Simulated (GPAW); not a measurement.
# Calculated records

### Quasiparticle gap of Li2HN (Imm2) in GPAW

Symmetry: Imm2, No. 44, orthorhombic system. The conventional cell has a = 3.546 Å, b = 5.415 Å, c = 3.455 Å, α = 90.00°, β = 90.00°, γ = 90.00°. Nearest to Li lie 1 H at 1.82 Å and 3 N at 2.11 to 2.14 Å. H has 1 N at 1.03 Å and 2 Li at 1.82 Å nearest. Nearest to N lie 1 H at 1.03 Å and 6 Li at 2.11 to 2.14 Å. Farther neighbours and most contacts between anions are not listed.

```xyz
4
Lattice="-1.7732 2.7074 1.7276 1.7732 -2.7074 1.7276 1.7732 2.7074 -1.7276" Properties=species:S:1:pos:R:3 pbc="T T T"
Li    0.0000    1.5371    1.8037
Li    1.7732    1.1703    0.0761
H     0.0000    0.0000    0.8206
N     0.0000    0.0000    3.2424
```

```yaml
method: DFT, LDA, plane waves, PAW (and 1 further level or step)
program: GPAW 26.7.0
settings_of_one_run: cutoff 600 eV, GPAW PAW setups 1.2.1 data release, 4×4×4 k-mesh, nbands 49
cost: 4 runs, 35 s in all on 4 MPI ranks of Arm Neoverse V2, shared host (the runs of this entry)
notes: The cell and positions are those that the Materials Project relaxed with its own functionals (PBE, PBE+U or r2SCAN), kept fixed. Bands and cutoff are finite, so the gap is not at the basis limit. The miss can reach some tenths of an eV and take either sign; the mesh is an error of its own. The 4×4×4 mesh is coarse for this cell, which bears on the long-range parts of exchange and screening.
lda_gap: 2.64 eV, indirect
g0w0_gap_on_the_mesh: 4.25 eV
gw_settings: 4×4×4 mesh, 39 bands, screening to 65 eV, Godby-Needs plasmon pole
known_limits: not at the basis limit; coarse k mesh
```

G0W0 moves the gap on the mesh from 2.64 eV to 4.25 eV (+1.61 eV), with Z of 0.78 and 0.83 at the edges. Only 2 of the mesh's irreducible points were corrected, so a valley elsewhere could overtake.

[Paths, hosts, dates, memory and timing lines, banners, echoed tables and standing remarks are left out of the program output.]

[Logs are printed without paths, hosts, clocks, repeated set-up lines and the standing remarks that a program may print on its own settings, such as how far it seeks lower states.]

[Runs of the session that timed out or met a known fault of the program may be left out.]

[Hosts, paths, dates, database ids (printed as entryN), source tags and the programs' standing remarks are cut or masked in the printed files.]
